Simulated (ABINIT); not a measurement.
**Beyond one shot: HgS (Cinnabar)**

Wanted: G0W0 and self-consistent gaps of HgS (Cinnabar), with the cost of the cycles.

Method: PBE and many-body steps on it, plane waves, in ABINIT 10.8.3.

Report form: the programs' logs are mostly left out.

## (1) Starting point

Symmetry: P3_221, No. 154, trigonal system. The conventional cell has a = 4.145 Å, b = 4.145 Å, c = 9.496 Å, α = 90.00°, β = 90.00°, γ = 120.00°. Nearest to Hg lie 2 S at 2.37 Å. Nearest to S lie 2 Hg at 2.37 Å. Farther neighbours and most contacts between anions are not listed.

The cell and positions come from the Crystallography Open Database and are kept as given unless a step says otherwise. Spin-orbit coupling is left out unless a step names it.

## (2) Empty states on the mesh, 3×3×2 mesh, 311 bands

This step: ABINIT 10.8.3; DFT, PBE, plane waves, norm-conserving pseudopotentials.

The sums over transitions need many empty states on a uniform mesh; this step solves for them.

run.abi

```
acell 3*1.0 Angstrom
rprim 
  4.145000000008 -0.000000000002 0.000000000000
  -2.072500000002 3.589675298694 0.000000000000
  0.000000000000 0.000000000000 9.496000000000
ntypat 2
znucl 80 16
natom 6
typat 1 1 1 2 2 2
xred 
  0.719800000000 0.000000000000 0.666666666667
  0.000000000000 0.719800000000 0.333333333333
  0.280200000000 0.280200000000 0.000000000000
  0.488900000000 0.000000000000 0.166666666667
  0.000000000000 0.488900000000 0.833333333333
  0.511100000000 0.511100000000 0.500000000000
pp_dirpath "pseudos"
pseudos "Hg.upf, S.upf"
ecut 29
ngkpt 3 3 2
nshiftk 1
shiftk 0 0 0
kptopt 1
chksymbreak 0
irdden 1
istwfk *1
nband 311
prtvol 0
optdriver 6
gwr_task "HDIAGO"
paral_kgb 0
occopt 1
indata_prefix "in"
outdata_prefix "out"
tmpdata_prefix "tmp"
```

Started as:

```console
> OMP_NUM_THREADS=1 mpirun -n 16 abinit run.abi > log
```

Wall time 4.5 min (16 MPI ranks of Arm Neoverse N1, shared host); peak memory 31 GiB.

This step gave:

| Item | Value |
| --- | --- |
| gap | 1.441 eV |
| k of the valence top | 0, 0, 0 |
| k of the conduction bottom | 0, 0, 0 |
| least direct gap | 1.441 eV |
| k points computed | 6 |
| lowest point of the top converged band, above the valence top | 78.8439 eV |

On this mesh the gap is 1.441 eV.

The density comes from a self-consistent run that is not shown.

## (3) Screening, 3×3×2 mesh, 303 bands, screening to 130.6 eV

The RPA dielectric matrix is built and inverted for each q.

This step: RPA screening on PBE, plane waves, norm-conserving pseudopotentials.

Edit run.abi of step 2 so:

```diff
@@ -24,10 +24,11 @@
 chksymbreak 0
-irdden 1
 istwfk *1
-nband 311
-prtvol 0
-optdriver 6
-gwr_task "HDIAGO"
-paral_kgb 0
 occopt 1
+irdwfk 1
+optdriver 3
+nband 303
+ecuteps 4.8
+inclvkb 2
+awtr 1
+symchi 1
 indata_prefix "in"
```

Run time: 4.6 min. Hardware: 16 MPI ranks; peak memory 7.3 GiB.

This step gave:

| Property | Result |
| --- | --- |
| ε∞ with local fields, on this mesh, along the program's q direction | 8.527 |
| the same without local fields | 9.909 |
| plasma frequency | 27.59 eV |
| plane waves in the screening matrix | 473 |

Local fields lower ε∞ by 14 %. On a Γ-centred mesh this coarse the value itself is usually too large, while a short band sum pulls it down.

## (4) G0W0

The self-energy is evaluated for the states that the input lists, and the levels follow from it, in one-shot runs by the linearised quasiparticle equation.

This step: G0W0 on PBE, plane waves, norm-conserving pseudopotentials.

Edit run.abi of step 3 so:

```diff
@@ -27,8 +27,15 @@
 irdwfk 1
-optdriver 3
+optdriver 4
 nband 303
+gwcalctyp 0
+ecutsigx 29
+symsigma 1
+nkptgw 1
+kptgw 
+  0.0000000000 0.0000000000 0.0000000000
+bdgw 
+  38 42
 ecuteps 4.8
-inclvkb 2
-awtr 1
-symchi 1
+irdscr 1
+ppmodel 1
 indata_prefix "in"
```

Elapsed: 20 s, on 16 MPI ranks; peak memory 4.3 GiB; 4.8 min of CPU time.

This step gave:

| Quantity | Value |
| --- | --- |
| G0W0 gap on the points computed | 2.305 eV |
| starting gap on the mesh | 1.441 eV |
| k of the valence top | 0, 0, 0 |
| k of the conduction bottom | 0, 0, 0 |
| Z at the valence top | 0.789 |
| Z at the conduction bottom | 0.805 |
| least direct G0W0 gap on the computed points | 2.305 eV |

The gap on the mesh goes from 1.44 eV to 2.30 eV, a correction of +0.86 eV.

## (5) evGW0, cycle 1

This step: evGW0 on PBE, plane waves, norm-conserving pseudopotentials.

Edit run.abi of step 4 so:

```diff
@@ -29,10 +29,20 @@
 nband 303
-gwcalctyp 0
+gwcalctyp 10
 ecutsigx 29
 symsigma 1
-nkptgw 1
+nkptgw 6
 kptgw 
   0.0000000000 0.0000000000 0.0000000000
+  0.3333333333 0.0000000000 0.0000000000
+  0.3333333333 0.3333333333 0.0000000000
+  0.0000000000 0.0000000000 0.5000000000
+  0.3333333333 0.0000000000 0.5000000000
+  0.3333333333 0.3333333333 0.5000000000
 bdgw 
-  38 42
+  16 51
+  16 51
+  16 51
+  16 51
+  16 51
+  16 51
 ecuteps 4.8
```

The job ended after 14 min (16 MPI ranks; peak memory 11 GiB).

This step gave:

| Item | Value |
| --- | --- |
| quasiparticle gap on the mesh | 2.524 eV |
| gap of the density functional on the mesh | 1.441 eV |
| k of the valence top | 0, 0, 0 |
| k of the conduction bottom | 0, 0, 0 |
| Z at the valence top | 0.789 |
| Z at the conduction bottom | 0.805 |
| least direct quasiparticle gap on the computed points | 2.524 eV |

Against G0W0 in ABINIT (3×3×2 mesh, 303 bands, screening to 130.6 eV, Godby-Needs plasmon pole), the gap moves by +0.219 eV. This first cycle still uses the starting levels; it takes the full correction, at all points of the mesh, and its linearised value is 2.305 eV.

## (6) evGW0, cycle 2

The corrected levels of the last cycle go back in.

Edit run.abi of step 5 so:

```diff
@@ -50,2 +50,3 @@
 ppmodel 1
+irdqps 1
 indata_prefix "in"
```

It took 13 min on 16 MPI ranks; peak memory 11 GiB.

This step gave:

| Item | Value |
| --- | --- |
| quasiparticle gap on the mesh | 2.382 eV |
| gap of the density functional on the mesh | 1.441 eV |
| k of the valence top | 0, 0, 0 |
| k of the conduction bottom | 0, 0, 0 |
| least direct quasiparticle gap on the computed points | 2.382 eV |

Against the cycle before, the gap moves by −0.142 eV.

## (7) evGW0, cycle 3

run.abi is that of step 6.

Wall time 13 min (16 MPI ranks); peak memory 11 GiB; 3.4 h of CPU time.

This step gave:

```
quasiparticle gap on the mesh                         : 2.401 eV
gap of the density functional on the mesh             : 1.441 eV
k of the valence top                                  : 0, 0, 0
k of the conduction bottom                            : 0, 0, 0
least direct quasiparticle gap on the computed points : 2.401 eV
```

Against the cycle before, the gap moves by +0.019 eV.

## (8) evGW0, cycle 4

run.abi is that of step 7.

Run time: 13 min. Hardware: 16 MPI ranks; peak memory 11 GiB; 3.4 h of CPU time.

Numbers from this step:

```yaml
quasiparticle_gap_on_the_mesh: 2.399 eV
gap_of_the_density_functional_on_the_mesh: 1.441 eV
k_of_the_valence_top: 0, 0, 0
k_of_the_conduction_bottom: 0, 0, 0
least_direct_quasiparticle_gap_on_the_computed_points: 2.399 eV
```

Against the cycle before, the gap moves by −0.002 eV.

## (9) Screening, 3×3×2 mesh, 303 bands, screening to 130.6 eV

This step: RPA screening on PBE, plane waves, norm-conserving pseudopotentials.

Edit run.abi of step 8 so:

```diff
@@ -27,26 +27,13 @@
 irdwfk 1
-optdriver 4
+optdriver 3
 nband 303
+ecuteps 4.8
+inclvkb 2
+awtr 1
+symchi 1
 gwcalctyp 10
-ecutsigx 29
-symsigma 1
-nkptgw 6
-kptgw 
-  0.0000000000 0.0000000000 0.0000000000
-  0.3333333333 0.0000000000 0.0000000000
-  0.3333333333 0.3333333333 0.0000000000
-  0.0000000000 0.0000000000 0.5000000000
-  0.3333333333 0.0000000000 0.5000000000
-  0.3333333333 0.3333333333 0.5000000000
-bdgw 
-  16 51
-  16 51
-  16 51
-  16 51
-  16 51
-  16 51
-ecuteps 4.8
-irdscr 1
-ppmodel 1
-irdqps 1
+mbpt_sciss 1.002 eV
+nqptdm 1
+qptdm 
+  0 0 0
 indata_prefix "in"
```

It took 81 s on 16 MPI ranks; peak memory 7.3 GiB.

This step gave:

- ε∞ with local fields, on this mesh, along the program's q direction: 7.189
- the same without local fields: 8.277
- plasma frequency: 27.59 eV
- plane waves in the screening matrix: 473

This screening uses the functional's bands under a rigid shift, the mean opening of the cycle before.

## (10) Screening, 3×3×2 mesh, 303 bands, screening to 130.6 eV

This step: RPA screening on PBE from quasiparticle energies, plane waves, norm-conserving pseudopotentials.

Edit run.abi of step 9 so:

```diff
@@ -33,7 +33,11 @@
 symchi 1
+irdqps 1
 gwcalctyp 10
-mbpt_sciss 1.002 eV
-nqptdm 1
+nqptdm 5
 qptdm 
-  0 0 0
+  0.3333333333 0.0000000000 0.0000000000
+  0.3333333333 0.3333333333 0.0000000000
+  0.0000000000 0.0000000000 0.5000000000
+  0.3333333333 0.0000000000 0.5000000000
+  0.3333333333 0.3333333333 0.5000000000
 indata_prefix "in"
```

mrgscr.stdin

```
2
merged
q0_SCR
out_SCR
1
```

Started as:

```console
> OMP_NUM_THREADS=1 mpirun -n 16 abinit run.abi > log; mrgscr < mrgscr.stdin
```

Elapsed: 3.2 min, on 16 MPI ranks; peak memory 6 GiB.

This step gave:

- plasma frequency: 27.59 eV
- plane waves in the screening matrix: 473

This screening reads the quasiparticle levels of the cycle before.

## (11) evGW, cycle 1

This step: evGW on PBE, plane waves, norm-conserving pseudopotentials.

Edit run.abi of step 10 so:

```diff
@@ -27,12 +27,10 @@
 irdwfk 1
-optdriver 3
+optdriver 4
 nband 303
-ecuteps 4.8
-inclvkb 2
-awtr 1
-symchi 1
-irdqps 1
 gwcalctyp 10
-nqptdm 5
-qptdm 
+ecutsigx 29
+symsigma 1
+nkptgw 6
+kptgw 
+  0.0000000000 0.0000000000 0.0000000000
   0.3333333333 0.0000000000 0.0000000000
@@ -42,2 +40,13 @@
   0.3333333333 0.3333333333 0.5000000000
+bdgw 
+  16 51
+  16 51
+  16 51
+  16 51
+  16 51
+  16 51
+ecuteps 4.8
+irdscr 1
+ppmodel 1
+irdqps 1
 indata_prefix "in"
```

Started as:

```console
> OMP_NUM_THREADS=1 mpirun -n 16 abinit run.abi > log
```

Run time: 13 min. Hardware: 16 MPI ranks; peak memory 11 GiB; 3.4 h of CPU time.

Numbers from this step:

* quasiparticle gap on the mesh: 2.545 eV
* gap of the density functional on the mesh: 1.441 eV
* k of the valence top: 0, 0, 0
* k of the conduction bottom: 0, 0, 0
* least direct quasiparticle gap on the computed points: 2.545 eV

Against G0W0 in ABINIT (3×3×2 mesh, 303 bands, screening to 130.6 eV, Godby-Needs plasmon pole), the gap moves by +0.240 eV.

## (12) Screening, 3×3×2 mesh, 303 bands, screening to 130.6 eV

This step: RPA screening on PBE, plane waves, norm-conserving pseudopotentials.

Edit run.abi of step 11 so:

```diff
@@ -27,26 +27,13 @@
 irdwfk 1
-optdriver 4
+optdriver 3
 nband 303
+ecuteps 4.8
+inclvkb 2
+awtr 1
+symchi 1
 gwcalctyp 10
-ecutsigx 29
-symsigma 1
-nkptgw 6
-kptgw 
-  0.0000000000 0.0000000000 0.0000000000
-  0.3333333333 0.0000000000 0.0000000000
-  0.3333333333 0.3333333333 0.0000000000
-  0.0000000000 0.0000000000 0.5000000000
-  0.3333333333 0.0000000000 0.5000000000
-  0.3333333333 0.3333333333 0.5000000000
-bdgw 
-  16 51
-  16 51
-  16 51
-  16 51
-  16 51
-  16 51
-ecuteps 4.8
-irdscr 1
-ppmodel 1
-irdqps 1
+mbpt_sciss 1.164 eV
+nqptdm 1
+qptdm 
+  0 0 0
 indata_prefix "in"
```

Wall time 95 s (16 MPI ranks); peak memory 7.3 GiB.

Numbers from this step:

| Property | Result |
| --- | --- |
| ε∞ with local fields, on this mesh, along the program's q direction | 7.022 |
| the same without local fields | 8.073 |
| plasma frequency | 27.59 eV |
| plane waves in the screening matrix | 473 |

This screening uses the functional's bands under a rigid shift, the mean opening of the cycle before.

## (13) Screening, 3×3×2 mesh, 303 bands, screening to 130.6 eV

This step: RPA screening on PBE from quasiparticle energies, plane waves, norm-conserving pseudopotentials.

Edit run.abi of step 12 so:

```diff
@@ -33,7 +33,11 @@
 symchi 1
+irdqps 1
 gwcalctyp 10
-mbpt_sciss 1.164 eV
-nqptdm 1
+nqptdm 5
 qptdm 
-  0 0 0
+  0.3333333333 0.0000000000 0.0000000000
+  0.3333333333 0.3333333333 0.0000000000
+  0.0000000000 0.0000000000 0.5000000000
+  0.3333333333 0.0000000000 0.5000000000
+  0.3333333333 0.3333333333 0.5000000000
 indata_prefix "in"
```

mrgscr.stdin is that of step 10.

Started as:

```console
> OMP_NUM_THREADS=1 mpirun -n 16 abinit run.abi > log; mrgscr < mrgscr.stdin
```

Run time: 3.8 min. Hardware: 16 MPI ranks; peak memory 6 GiB; 55 min of CPU time.

This step gave:

- plasma frequency: 27.59 eV
- plane waves in the screening matrix: 473

This screening reads the quasiparticle levels of the cycle before.

## (14) evGW, cycle 2

This step: evGW on PBE, plane waves, norm-conserving pseudopotentials.

Edit run.abi of step 13 so:

```diff
@@ -27,12 +27,10 @@
 irdwfk 1
-optdriver 3
+optdriver 4
 nband 303
-ecuteps 4.8
-inclvkb 2
-awtr 1
-symchi 1
-irdqps 1
 gwcalctyp 10
-nqptdm 5
-qptdm 
+ecutsigx 29
+symsigma 1
+nkptgw 6
+kptgw 
+  0.0000000000 0.0000000000 0.0000000000
   0.3333333333 0.0000000000 0.0000000000
@@ -42,2 +40,13 @@
   0.3333333333 0.3333333333 0.5000000000
+bdgw 
+  16 51
+  16 51
+  16 51
+  16 51
+  16 51
+  16 51
+ecuteps 4.8
+irdscr 1
+ppmodel 1
+irdqps 1
 indata_prefix "in"
```

Started as:

```console
> OMP_NUM_THREADS=1 mpirun -n 16 abinit run.abi > log
```

It took 14 min on 16 MPI ranks; peak memory 11 GiB.

This step gave:

```yaml
quasiparticle_gap_on_the_mesh: 2.552 eV
gap_of_the_density_functional_on_the_mesh: 1.441 eV
k_of_the_valence_top: 0, 0, 0
k_of_the_conduction_bottom: 0, 0, 0
least_direct_quasiparticle_gap_on_the_computed_points: 2.552 eV
```

Against the cycle before, the gap moves by +0.007 eV.

## (15) The runs together

Times are wall times on 16 MPI ranks of Arm Neoverse N1, shared host. The host was busy with other work, so they are no guide to cost. A run's time includes the screening step that it read.

```
           run   mesh  bands  screening cutoff (eV)  DFT gap (eV)  gap on the mesh (eV)  direct (eV)  ε∞ used    time
          G0W0  3×3×2    303                  130.6         1.441                 2.305        2.305     8.53   5 min
evGW0, cycle 1  3×3×2    303                  130.6         1.441                 2.524        2.524     8.53  18 min
evGW0, cycle 2  3×3×2    303                  130.6         1.441                 2.382        2.382     8.53  18 min
evGW0, cycle 3  3×3×2    303                  130.6         1.441                 2.401        2.401     8.53  18 min
evGW0, cycle 4  3×3×2    303                  130.6         1.441                 2.399        2.399     8.53  18 min
 evGW, cycle 1  3×3×2    303                  130.6         1.441                 2.545        2.545     7.19  18 min
 evGW, cycle 2  3×3×2    303                  130.6         1.441                 2.552        2.552     7.02  19 min
```

## (16) What came out

```json
{
  "G0W0": "2.305 eV",
  "evGW0, cycle 1": "2.524 eV",
  "evGW0, cycle 2": "2.382 eV",
  "evGW0, cycle 3": "2.401 eV",
  "evGW0, cycle 4": "2.399 eV",
  "evGW, cycle 1": "2.545 eV",
  "evGW, cycle 2": "2.552 eV",
  "known limits": "not at the basis limit; no spin-orbit coupling; coarse k mesh"
}
```

**Reading.** Only the bands that the input lists are updated; the others, empty or deep, keep the functional's energies or take a rigid shift. The evGW loop starts from the last levels of evGW0, so its cycles and time come on top of those. evGW0 ends at 2.40 eV, +0.09 eV from G0W0, after 4 cycles that took 54 min beside the first screening; the last moved the gap by 0.002 eV. evGW ends at 2.55 eV, +0.25 eV from G0W0, after 2 cycles that took 37 min beside the first screening; the last moved the gap by 0.007 eV. The first cycle of evGW0 takes the full correction, without the factor Z, so it overshoots the one-shot value. Bands and cutoff are finite, so the gap is not at the basis limit. The miss can reach some tenths of an eV and take either sign; the mesh is an error of its own. The 3×3×2 mesh is coarse for this cell, which bears on the long-range parts of exchange and screening. In the updated screening the q = 0 part is built from Kohn-Sham bands under a rigid shift, the other q from the quasiparticle levels. The many-body steps are scalar-relativistic: spin-orbit coupling is not in them.

[Paths, hosts, dates, memory and timing lines, banners, echoed tables and standing remarks are left out of the program output.]

[Logs are printed without paths, hosts, clocks, repeated set-up lines and the standing remarks that a program may print on its own settings, such as how far it seeks lower states.]

[Runs of the session that timed out or met a known fault of the program may be left out.]

[Hosts, paths, dates, database ids (printed as entryN), source tags and the programs' standing remarks are cut or masked in the printed files.]

[G0W0 gaps are taken among the corrected bands and points alone; a level outside them can change the order at an edge.]

[Where the unnamed code stands beside ABINIT at settings called matched, ABINIT's density can come from a denser mesh and the files from another edition; pairs whose starting gaps differed by over 0.03 eV were left out, so agreement reads better than it is.]
